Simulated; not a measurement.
# Site preference of a vacancy of O in glassy 77ZrO2-23SiO2 (mol %) (90 atoms)

At which site of glassy 77ZrO2-23SiO2 (mol %) (90 atoms) does a vacancy of O cost least, and what about the site decides it?

Main program and level: unnamed code; Kohn-Sham DFT, PBE, PAW (set soft_2), plane waves.

### Step 1. Set-up

The cell holds 90 atoms: 23 Zr, 7 Si and 60 O. Its edges and angles: a = 10.551 Å, b = 10.551 Å, c = 10.551 Å, α = 90.0°, β = 90.0°, γ = 90.0°. 90 atoms (23 Zr, 7 Si, 60 O) placed at random at 4.39 g/cm³, melted at 4000 K for 10 ps at fixed volume with the Morse and Coulomb pair potential with partial charges (Pedone, Malavasi, Menziani, Cormack and Segre, J. Phys. Chem. B 110, 11780 (2006)). Quenched from 1800 K to 300 K at 50 K/ps and fixed volume, held 10 ps at zero pressure, then minimised at fixed cell.

Limits known from the start: The quench rate of 50 K/ps far exceeds what a furnace or splat quench reaches, so expect more defects and frozen-in strain than in a real sample. The starting topology of bonds comes from the classical model, and needn't be the one that DFT or experiment would give. The Brillouin zone is sampled at Γ only, in a cell whose shortest periodic width is 11 Å.

### Step 2. Single point at the start

The forces at the start show how far the geometry lies from a minimum of this functional.

Contents of input.yaml:

```yaml
crystal:
  lattice:
    - [10.55091, 0.0, 0.0]
    - [0.0, 10.55091, 0.0]
    - [0.0, 0.0, 10.55091]
  atoms:
    - { symbol: Zr, position: [0.13118, 0.66354, 0.18394] }
    - { symbol: Zr, position: [0.97556, 0.19603, 0.31899] }
    - { symbol: Zr, position: [0.23315, 0.5175, 0.50047] }
    - { symbol: Zr, position: [0.42636, 0.65947, 0.276] }
    - { symbol: Zr, position: [0.08428, 0.99393, 0.11319] }
    - { symbol: Zr, position: [0.62882, 0.6012, 0.51697] }
    - { symbol: Zr, position: [0.38522, 0.61207, 0.75024] }
    - { symbol: Zr, position: [0.94314, 0.35496, 0.62231] }
    - { symbol: Zr, position: [0.92016, 0.70524, 0.61835] }
    - { symbol: Zr, position: [0.926, 0.75113, 0.96933] }
    - { symbol: Zr, position: [0.65593, 0.82485, 0.7471] }
    - { symbol: Zr, position: [0.35701, 0.41466, 0.05486] }
    - { symbol: Zr, position: [0.38985, 0.84276, 0.99173] }
    - { symbol: Zr, position: [0.43137, 0.93201, 0.50764] }
    - { symbol: Zr, position: [0.78988, 0.04459, 0.54339] }
    - { symbol: Zr, position: [0.17408, 0.84174, 0.71388] }
    - { symbol: Zr, position: [0.80497, 0.60629, 0.27901] }
    - { symbol: Zr, position: [0.46668, 0.09961, 0.75035] }
    - { symbol: Zr, position: [0.05918, 0.38815, 0.04067] }
    - { symbol: Zr, position: [0.6045, 0.61162, 0.99124] }
    - { symbol: Zr, position: [0.97094, 0.14815, 0.84169] }
    - { symbol: Zr, position: [0.7715, 0.34798, 0.03784] }
    - { symbol: Zr, position: [0.64023, 0.86093, 0.24968] }
    - { symbol: Si, position: [0.41239, 0.23058, 0.44004] }
    - { symbol: Si, position: [0.22933, 0.3304, 0.77639] }
    - { symbol: Si, position: [0.09398, 0.91946, 0.42972] }
    - { symbol: Si, position: [0.63641, 0.39966, 0.74532] }
    - { symbol: Si, position: [0.68353, 0.31063, 0.35198] }
    - { symbol: Si, position: [0.31128, 0.11881, 0.19457] }
    - { symbol: Si, position: [0.80297, 0.04192, 0.06794] }
    - { symbol: O, position: [0.73876, 0.65347, 0.67999] }
    - { symbol: O, position: [0.97908, 0.03204, 0.44125] }
    - { symbol: O, position: [0.02999, 0.31726, 0.45569] }
    - { symbol: O, position: [0.79624, 0.16072, 0.97371] }
    - { symbol: O, position: [0.62057, 0.0061, 0.66508] }
    - { symbol: O, position: [0.87539, 0.16867, 0.6714] }
    - { symbol: O, position: [0.31317, 0.7056, 0.11774] }
    - { symbol: O, position: [0.51457, 0.72892, 0.84821] }
    - { symbol: O, position: [0.44265, 0.56166, 0.4502] }
    - { symbol: O, position: [0.92854, 0.3252, 0.17066] }
    - { symbol: O, position: [0.42788, 0.1317, 0.55398] }
    - { symbol: O, position: [0.29156, 0.99063, 0.10456] }
    - { symbol: O, position: [0.62149, 0.67608, 0.32236] }
    - { symbol: O, position: [0.39133, 0.12926, 0.32005] }
    - { symbol: O, position: [0.00943, 0.73978, 0.78962] }
    - { symbol: O, position: [0.00737, 0.5804, 0.03264] }
    - { symbol: O, position: [0.26347, 0.68493, 0.61621] }
    - { symbol: O, position: [0.81514, 0.77798, 0.17562] }
    - { symbol: O, position: [0.02302, 0.53448, 0.59908] }
    - { symbol: O, position: [0.53816, 0.77453, 0.58544] }
    - { symbol: O, position: [0.43722, 0.51481, 0.91339] }
    - { symbol: O, position: [0.09073, 0.2836, 0.73446] }
    - { symbol: O, position: [0.67141, 0.44259, 0.89248] }
    - { symbol: O, position: [0.90115, 0.95502, 0.98186] }
    - { symbol: O, position: [0.2114, 0.39259, 0.91823] }
    - { symbol: O, position: [0.82601, 0.8837, 0.65481] }
    - { symbol: O, position: [0.49804, 0.97964, 0.90125] }
    - { symbol: O, position: [0.54245, 0.76777, 0.1017] }
    - { symbol: O, position: [0.30772, 0.33586, 0.44725] }
    - { symbol: O, position: [0.72382, 0.45595, 0.38824] }
    - { symbol: O, position: [0.32213, 0.21969, 0.79532] }
    - { symbol: O, position: [0.75774, 0.40044, 0.6546] }
    - { symbol: O, position: [0.99237, 0.58482, 0.29113] }
    - { symbol: O, position: [0.07451, 0.17044, 0.00795] }
    - { symbol: O, position: [0.35166, 0.23367, 0.11079] }
    - { symbol: O, position: [0.0888, 0.81129, 0.05467] }
    - { symbol: O, position: [0.15521, 0.13208, 0.24322] }
    - { symbol: O, position: [0.19943, 0.46606, 0.15404] }
    - { symbol: O, position: [0.6706, 0.96527, 0.41081] }
    - { symbol: O, position: [0.48991, 0.51646, 0.15147] }
    - { symbol: O, position: [0.24082, 0.64091, 0.34661] }
    - { symbol: O, position: [0.08874, 0.87419, 0.28535] }
    - { symbol: O, position: [0.27611, 0.44787, 0.68943] }
    - { symbol: O, position: [0.79138, 0.21185, 0.41117] }
    - { symbol: O, position: [0.67819, 0.00328, 0.12679] }
    - { symbol: O, position: [0.74279, 0.74218, 0.91368] }
    - { symbol: O, position: [0.90795, 0.06635, 0.18287] }
    - { symbol: O, position: [0.75028, 0.53354, 0.10488] }
    - { symbol: O, position: [0.57748, 0.26374, 0.75971] }
    - { symbol: O, position: [0.67834, 0.29281, 0.20222] }
    - { symbol: O, position: [0.05824, 0.82533, 0.54467] }
    - { symbol: O, position: [0.8124, 0.68764, 0.45755] }
    - { symbol: O, position: [0.55204, 0.2867, 0.41738] }
    - { symbol: O, position: [0.45192, 0.85096, 0.3294] }
    - { symbol: O, position: [0.27717, 0.75054, 0.85622] }
    - { symbol: O, position: [0.92301, 0.34898, 0.90403] }
    - { symbol: O, position: [0.23523, 0.95482, 0.46537] }
    - { symbol: O, position: [0.54107, 0.50295, 0.67781] }
    - { symbol: O, position: [0.35177, 0.9384, 0.69198] }
    - { symbol: O, position: [0.08929, 0.00159, 0.78938] }
kpoints:
  mp_grid: { grid: [1, 1, 1] }
hamiltonian:
  xc: pbe
scf:
  occupations: { method: fixed }
output:
  forces: true
```

On the command line:

```bash
$ dft run input.yaml --threads 4 --pin off --max-ram 8192MiB --backend cpu --events-out ev --progress --plain --runs-dir out
```

Numbers of over 12 decimals in the logs are rounded to 6 here.

The program printed:

```text
Engine: dft, aarch64-unknown-linux-gnu
Pseudopotentials: kind: paw
Pseudopotential: Zr, paw, valence charge 12, recommended cutoff 420 eV (normal), Zr.paw
Pseudopotential: Si, paw, valence charge 4, recommended cutoff 420 eV (normal), Si.paw
Pseudopotential: O, paw, valence charge 6, recommended cutoff 420 eV (normal), O.paw
[... 5 lines on functional and potentials left out ...]
Crystal: 90 atoms, lattice volume = 1174.545 Å³
Basis set: ecut = 420 eV, 22983 PW (Γ), exchange–correlation on 144×144×144 points (8 copies of the dense FFT grid, shifted against one another)
Bands: 422, of which v1, the nominal top of the filled ones, is band 332 counted from 1 (331 counted from 0)
Symmetry: 1 space group operations
Space group: P1 (ITA 1), of the structure as read, at distance tolerance 1.1e-4 Å
k-points: 1
[... 7 lines on functional and potentials left out ...]
Initial density: superposition of atomic densities (neutral atoms: chi_scale 0, normalization atom), corrected by the library's trained network
Initial wavefunctions: pseudopotential atomic-orbital guess
Functional: x = pbe(κ = 0.804, μ = 0.219515), c = pbe(β = 0.066725)
SCF iter   1: F=—  HF=-134854.405115 eV  |F-HF|=—  |Δ(HF+E_count)|=         —  Δρ=4.03e-3  dr2=1.68e-1  ethr=1.77e-3  ⟨swp⟩=5.0  Hψ=1286  notcnv=0  defer=87
preconditioner: auto → Resta (q_TF=auto, 2.481 Å⁻¹)  ε∞=3.9  [insulator: Δε(μ)=3.215 eV  Ē_g=15.924 eV  n_scr=304 (ndim 8)  ℏωp=26.9 eV  f_vac=0.086  ε∞_Penn≈3.9]
SCF iter   2: F=—  HF=-134854.379009 eV  |F-HF|=—  |Δ(HF+E_count)|=   2.61e-2  Δρ=2.15e-3  dr2=3.23e-2  ethr=2.53e-5  ⟨swp⟩=2.0  Hψ=777  notcnv=0  defer=88
SCF iter   3: F=—  HF=-134854.379916 eV  |F-HF|=—  |Δ(HF+E_count)|=   9.07e-4  Δρ=9.85e-4  dr2=9.63e-3  ethr=4.86e-6  ⟨swp⟩=2.0  Hψ=534  notcnv=0  defer=88
SCF iter   4: F=—  HF=-134854.381278 eV  |F-HF|=—  |Δ(HF+E_count)|=   1.36e-3  Δρ=2.85e-4  dr2=9.95e-4  ethr=1.45e-6  ⟨swp⟩=2.0  Hψ=534  notcnv=0  defer=88
SCF iter   5: F=—  HF=-134854.381413 eV  |F-HF|=—  |Δ(HF+E_count)|=   1.35e-4  Δρ=1.52e-4  dr2=2.59e-4  ethr=1.50e-7  ⟨swp⟩=2.0  Hψ=577  notcnv=0  defer=86
SCF iter   6: F=—  HF=-134854.381426 eV  |F-HF|=—  |Δ(HF+E_count)|=   1.29e-5  Δρ=5.19e-5  dr2=3.47e-5  ethr=3.90e-8  ⟨swp⟩=2.0  Hψ=532  notcnv=0  defer=83
SCF iter   7: F=—  HF=-134854.383783 eV  |F-HF|=—  |Δ(HF+E_count)|=   2.36e-3  Δρ=3.41e-5  dr2=1.28e-5  ethr=5.23e-9  ⟨swp⟩=2.0  Hψ=747  notcnv=0  defer=83
SCF iter   8: F=—  HF=-134854.383785 eV  |F-HF|=—  |Δ(HF+E_count)|=   2.03e-6  Δρ=1.02e-5  dr2=1.28e-6  ethr=1.93e-9  ⟨swp⟩=2.0  Hψ=577  notcnv=0  defer=83
SCF iter   9: F=—  HF=-134854.383786 eV  |F-HF|=—  |Δ(HF+E_count)|=   1.55e-6  Δρ=5.72e-6  dr2=3.85e-7  ethr=1.92e-10  ⟨swp⟩=2.0  Hψ=581  notcnv=0  defer=83
SCF iter  10: F=-134854.383786 eV  HF=-134854.383786 eV  |F-HF|=6.78e-9  |Δ(HF+E_count)|=   1.31e-7  Δρ=2.36e-6  dr2=6.50e-8  ethr=1.51e-11  ⟨swp⟩=3.0  Hψ=1340  notcnv=0
SCF 1 converged in 10 iterations: F = -134854.383786 eV  dr2 = 6.50e-8
  greatest PAW one-centre occupation: 0.995 electrons in one spin orbital (limit 2), on the Zr atom at site 11 (counted from 0), in its partial waves of l = 0
SCF converged after 10 iterations
Free energy (F): -134854.383786 eV
Harris-Foulkes:  -134854.383786 eV  (|F-HF|=6.78e-9)
Internal energy: -134854.383786 eV  (E = F + TS)
E sigma→0 (E₀):  -134854.383786 eV
Fermi energy:    7.702251 eV
--- Per-component energies (eV) ---
  E_band       = -3754.447457
  E_kinetic    = 18580.602952
  E_local      = -45207.698945  (includes V_loc(G=0)·N_el)
  E_nonlocal   = 4792.019504
  E_hartree    = 16247.993109
  E_xc         = -8583.034738
  E_vxc        = -10432.713311  (∫ρ·V_xc dr)
  E_paw        = -81000.246444  (= ΣΔE_a)
  E_vpaw       = -3982.789392  (= ΣTr[D̂ρ^β])
  E_aug_tail   = 0.149843  (compensation charges beyond the density's cutoff)
  E_ewald      = -39684.169067
  E_smearing   = -0.000000  (= −TS)
  E_closure    = -0.000000  (closes the sum)
  Σ components = -134854.383786   (vs F -134854.383786, Δ=0.00e0)
--- Forces (eV/Å), atoms counted from 1 ---
  atom   1  Zr    -1.39424377    -0.11509042     0.62576990
  atom   2  Zr     0.45691751     1.06975697     0.48914473
  atom   3  Zr     0.47935928     0.15446927    -0.99205895
  atom   4  Zr     0.06669068    -0.37607489     0.05827951
  atom   5  Zr    -1.28387590    -0.06587840    -0.65640512
  atom   6  Zr     0.33893509     0.40467818     0.19019368
  atom   7  Zr     0.42193962     0.74080532     0.18306683
  atom   8  Zr     0.21579019     0.68369523    -1.40721696
  atom   9  Zr    -1.47599411    -0.86767095    -0.71091749
  atom  10  Zr    -0.06613428    -0.83895470    -0.25135452
  atom  11  Zr     0.29423974     0.14340296    -1.04330781
  atom  12  Zr     0.26241721     0.14825790     1.40064017
  atom  13  Zr     0.44511867     0.11429998    -0.71260770
  atom  14  Zr    -0.39326262     0.11101185    -0.22291449
[...]
atom  89  O      0.08083634    -0.16498001    -0.65780723
  atom  90  O     -0.10561075    -0.15587499    -0.11586544
  max |Σ_I F_I| component: 7.97e-5 eV/Å
```

Wall time 12 s (4 threads of Arm Neoverse V2, shared host); peak memory 1.5 GiB; 45 s of CPU time.

The column dr2 measures how far the density is from self-consistency, as an energy; F and HF (Harris–Foulkes) agree once it is small.

The r.m.s. force at the start is 0.76 eV/Å.

### Step 3. Relaxation

The atoms are relaxed in the fixed cell, aiming at the force tolerance of the input.

Contents of input.yaml:

```yaml
crystal:
  lattice:
    - [10.55091, 0.0, 0.0]
    - [0.0, 10.55091, 0.0]
    - [0.0, 0.0, 10.55091]
  atoms:
    [... the 90 atom lines of step 2 ...]
kpoints:
  mp_grid: { grid: [1, 1, 1] }
hamiltonian:
  xc: pbe
scf:
  occupations: { method: fixed }
output:
  forces: true
relax:
  f_tol: 0.05
  max_steps: 120
```

The program printed:

```text
[...]
Crystal: 90 atoms, lattice volume = 1174.545 Å³
Basis set: ecut = 420 eV, 22983 PW (Γ), exchange–correlation on 144×144×144 points (8 copies of the dense FFT grid, shifted against one another)
Bands: 422, of which v1, the nominal top of the filled ones, is band 332 counted from 1 (331 counted from 0)
Symmetry: 1 space group operations
[...]
k-points: 1
[...]
SCF iter   1: F=—  HF=-134854.405115 eV  |F-HF|=—  |Δ(HF+E_count)|=         —  Δρ=4.03e-3  dr2=1.68e-1  ethr=1.77e-3  ⟨swp⟩=5.0  Hψ=1286  notcnv=0  defer=87
[...]
SCF iter   5: F=—  HF=-134854.383723 eV  |F-HF|=—  |Δ(HF+E_count)|=   1.21e-4  Δρ=1.52e-4  dr2=2.59e-4  ethr=1.50e-7  ⟨swp⟩=2.0  Hψ=577  notcnv=0  defer=88
SCF iter   6: F=-134854.383774 eV  HF=-134854.383761 eV  |F-HF|=1.24e-5  |Δ(HF+E_count)|=   3.85e-5  Δρ=5.18e-5  dr2=3.45e-5  ethr=9.41e-9  ⟨swp⟩=2.0  Hψ=1334  notcnv=0
SCF 1 converged in 6 iterations: F = -134854.383774 eV  dr2 = 3.45e-5
[...]
relax step   1: F+E_penalty+E_count = -134854.38377373 eV  Δ(F+E_penalty+E_count) = +0.000e0 eV  max|allowed force component| = 3.327e0 eV/Å  Δτ_max = 0.0000 Å  (6 SCF iters, dr2 threshold 6.25e-5 eV, accepted)
[...]
relax step   2: F+E_penalty+E_count = -134856.15702997 eV  Δ(F+E_penalty+E_count) = -1.773e0 eV  max|allowed force component| = 1.757e0 eV/Å  Δτ_max = 0.1451 Å  (7 SCF iters, dr2 threshold 1.00e-4 eV, accepted)
[...]
relax step   3: F+E_penalty+E_count = -134856.91313637 eV  Δ(F+E_penalty+E_count) = -7.561e-1 eV  max|allowed force component| = 9.597e-1 eV/Å  Δτ_max = 0.0884 Å  (6 SCF iters, dr2 threshold 1.00e-4 eV, accepted)
relax step   4: F+E_penalty+E_count = -134857.53153464 eV  Δ(F+E_penalty+E_count) = -6.184e-1 eV  max|allowed force component| = 7.080e-1 eV/Å  Δτ_max = 0.2000 Å  (8 SCF iters, dr2 threshold 1.00e-4 eV, accepted)
relax step   5: F+E_penalty+E_count = -134857.75080234 eV  Δ(F+E_penalty+E_count) = -2.193e-1 eV  max|allowed force component| = 4.278e-1 eV/Å  Δτ_max = 0.2000 Å  (6 SCF iters, dr2 threshold 1.00e-4 eV, accepted)
relax step   6: F+E_penalty+E_count = -134857.73122291 eV  Δ(F+E_penalty+E_count) = +1.958e-2 eV  max|allowed force component| = 3.153e-1 eV/Å  Δτ_max = 0.2000 Å  (7 SCF iters, dr2 threshold 6.69e-5 eV, rejected (line search))
relax step   7: F+E_penalty+E_count = -134857.81695999 eV  Δ(F+E_penalty+E_count) = -6.616e-2 eV  max|allowed force component| = 1.305e-1 eV/Å  Δτ_max = 0.1000 Å  (11 SCF iters, accepted)
relax step   8: F+E_penalty+E_count = -134857.82483027 eV  Δ(F+E_penalty+E_count) = -7.870e-3 eV  max|allowed force component| = 8.173e-2 eV/Å  Δτ_max = 0.1000 Å  (9 SCF iters, accepted)
[...]
relax step   9: F+E_penalty+E_count = -134857.82944907 eV  Δ(F+E_penalty+E_count) = -4.619e-3 eV  max|allowed force component| = 4.383e-2 eV/Å  Δτ_max = 0.0631 Å  (9 SCF iters, accepted)
SCF converged after 9 iterations
Free energy (F): -134857.829449 eV
[...]
Internal energy: -134857.829449 eV  (E = F + TS)
E sigma→0 (E₀):  -134857.829449 eV
Fermi energy:    7.440226 eV
[...]
Σ components = -134857.829449   (vs F -134857.829449, Δ=0.00e0)
--- Forces (eV/Å), atoms counted from 1 ---
  atom   1  Zr    -0.03448124    -0.00418321     0.01504855
  atom   2  Zr    -0.00391526     0.00907256     0.02156809
  atom   3  Zr    -0.04382886     0.00754445    -0.00874928
  atom   4  Zr     0.01367220     0.00631490     0.00450948
[...]
atom  90  O     -0.00068946    -0.00561358     0.00213596
  max |Σ_I F_I| component: 6.84e-5 eV/Å
--- Relaxed structure (9 steps of the walk, 8 accepted, 0 SCFs on fresh bases) ---
  F+E_penalty+E_count = -134857.82944907 eV   max|allowed force component| = 4.383e-2 eV/Å
  atoms:
    - { symbol: Zr, position: [0.127848, 0.679195, 0.195007] }
    - { symbol: Zr, position: [0.972985, 0.202898, 0.320799] }
    - { symbol: Zr, position: [0.269867, 0.515327, 0.496472] }
    - { symbol: Zr, position: [0.429009, 0.663642, 0.276420] }
[...]
- { symbol: O, position: [0.089204, -0.00198064, 0.766613] }
```

Run time: 85 s. Hardware: 4 threads; peak memory 1.5 GiB.

The relaxation converged after 9 steps, 3.45 eV below its start, with a largest force component of 0.044 eV/Å.

### Step 4. Single point at the relaxed geometry

One more single point at the end of the walk gives the fuller output and checks the residual forces.

Contents of input.yaml:

```yaml
crystal:
  lattice:
    - [10.55091, 0.0, 0.0]
    - [0.0, 10.55091, 0.0]
    - [0.0, 0.0, 10.55091]
  atoms:
    - { symbol: Zr, position: [0.12785, 0.67919, 0.19501] }
    - { symbol: Zr, position: [0.97298, 0.2029, 0.3208] }
    - { symbol: Zr, position: [0.26987, 0.51533, 0.49647] }
    - { symbol: Zr, position: [0.42901, 0.66364, 0.27642] }
    - { symbol: Zr, position: [0.07779, 0.9964, 0.10801] }
    - { symbol: Zr, position: [0.63917, 0.58951, 0.51915] }
    [... 78 atom lines left out ...]
    - { symbol: O, position: [0.27846, 0.7717, 0.85294] }
    - { symbol: O, position: [0.91986, 0.36614, 0.91133] }
    - { symbol: O, position: [0.23325, 0.94907, 0.49401] }
    - { symbol: O, position: [0.53355, 0.50812, 0.68337] }
    - { symbol: O, position: [0.37307, 0.93414, 0.68554] }
    - { symbol: O, position: [0.0892, 0.99802, 0.76661] }
kpoints:
  mp_grid: { grid: [1, 1, 1] }
hamiltonian:
  xc: pbe
scf:
  occupations: { method: fixed }
output:
  forces: true
  stress: true
  populations: intrinsic
  dos:
    method: { smearing: { sigma: 0.08 } }
    de: 0.1
    projected: { site_lists: { O: [O], Si: [Si], Zr: [Zr] } }
  eigenvalues: true
  write_density: true
  write_potential: true
  volumetric_format: npy
  elf: true
```

The program printed:

```text
[...]
Crystal: 90 atoms, lattice volume = 1174.545 Å³
Basis set: ecut = 420 eV, 22983 PW (Γ), exchange–correlation on 144×144×144 points (8 copies of the dense FFT grid, shifted against one another)
Bands: 422, of which v1, the nominal top of the filled ones, is band 332 counted from 1 (331 counted from 0)
Symmetry: 1 space group operations
[...]
k-points: 1
[...]
SCF iter   1: F=—  HF=-134857.838420 eV  |F-HF|=—  |Δ(HF+E_count)|=         —  Δρ=3.86e-3  dr2=1.36e-1  ethr=1.77e-3  ⟨swp⟩=5.0  Hψ=1410  notcnv=0  defer=87
[...]
SCF iter  10: F=-134857.829438 eV  HF=-134857.829438 eV  |F-HF|=1.48e-8  |Δ(HF+E_count)|=   1.93e-7  Δρ=2.35e-6  dr2=5.84e-8  ethr=1.51e-11  ⟨swp⟩=18.0  Hψ=3432  notcnv=0
SCF 1 converged in 10 iterations: F = -134857.829438 eV  dr2 = 5.84e-8
[...]
SCF converged after 10 iterations
Free energy (F): -134857.829438 eV
[...]
Internal energy: -134857.829438 eV  (E = F + TS)
E sigma→0 (E₀):  -134857.829438 eV
Fermi energy:    7.439777 eV
[...]
--- Forces (eV/Å), atoms counted from 1 ---
  atom   1  Zr    -0.03420576    -0.00332986     0.01417743
  atom   2  Zr    -0.00325063     0.00873506     0.02236588
  atom   3  Zr    -0.04413152     0.00650968    -0.00838081
  atom   4  Zr     0.01409021     0.00749485     0.00425263
  atom   5  Zr    -0.01376333     0.00684007    -0.01213512
  atom   6  Zr     0.00704586    -0.00708655     0.00531620
  atom   7  Zr     0.00786249     0.00227611    -0.01608164
  atom   8  Zr    -0.00656668     0.00602062    -0.00103615
  atom   9  Zr     0.00792077    -0.02243330    -0.02372458
  atom  10  Zr    -0.00702662    -0.00824613    -0.00530964
  atom  11  Zr     0.00143835     0.00318007     0.00048385
  atom  12  Zr     0.00515893     0.00155957     0.00382065
  atom  13  Zr     0.00255019    -0.01257307     0.00353625
  atom  14  Zr    -0.00391321    -0.01178998    -0.01098847
[...]
atom  89  O     -0.00497520    -0.01182024     0.00466531
  atom  90  O     -0.00029108    -0.00582461     0.00233147
  max |Σ_I F_I| component: 1.19e-4 eV/Å
--- Stress (GPa, compression-positive) ---
        2.864755       1.159882       1.552485
        1.159883       1.412943       0.911125
        1.552485       0.911125       1.741978
  P = ⅓ Tr σ = 2.0066 GPa (20.066 kbar)
--- Band table (eV) ---
[...]
--- intrinsic populations: 90 sites ---
  site symbol       q [e]
     0     Zr     10.5642
     1     Zr     10.4965
     2     Zr     10.4633
[...]
89      O      6.6560
  spilling = -0.000000 (of n_electrons = 664.000000)
```

The job ended after 20 s (4 threads; peak memory 1.7 GiB; 75 s of CPU time).

Read from the output:

| Property | Result |
| --- | --- |
| free energy | -134857.8294 eV |
| free energy per atom | -1498.4203 eV/atom |
| SCF cycles | 10 |
| pressure | 2.007 GPa |
| r.m.s. force component | 0.00913 eV/Å |
| longest force | 0.04539 eV/Å |
| Fermi energy | 7.44 eV |
| gap (highest filled to lowest empty level) | 3.802 eV |

(Part 1 of 4 ends here.)

[Logs are printed without paths, hosts, clocks, repeated set-up lines and the standing remarks that a program may print on its own settings, such as how far it seeks lower states.]

[Hosts, paths, dates, database ids (printed as entryN), source tags and the programs' standing remarks are cut or masked in the printed files.]
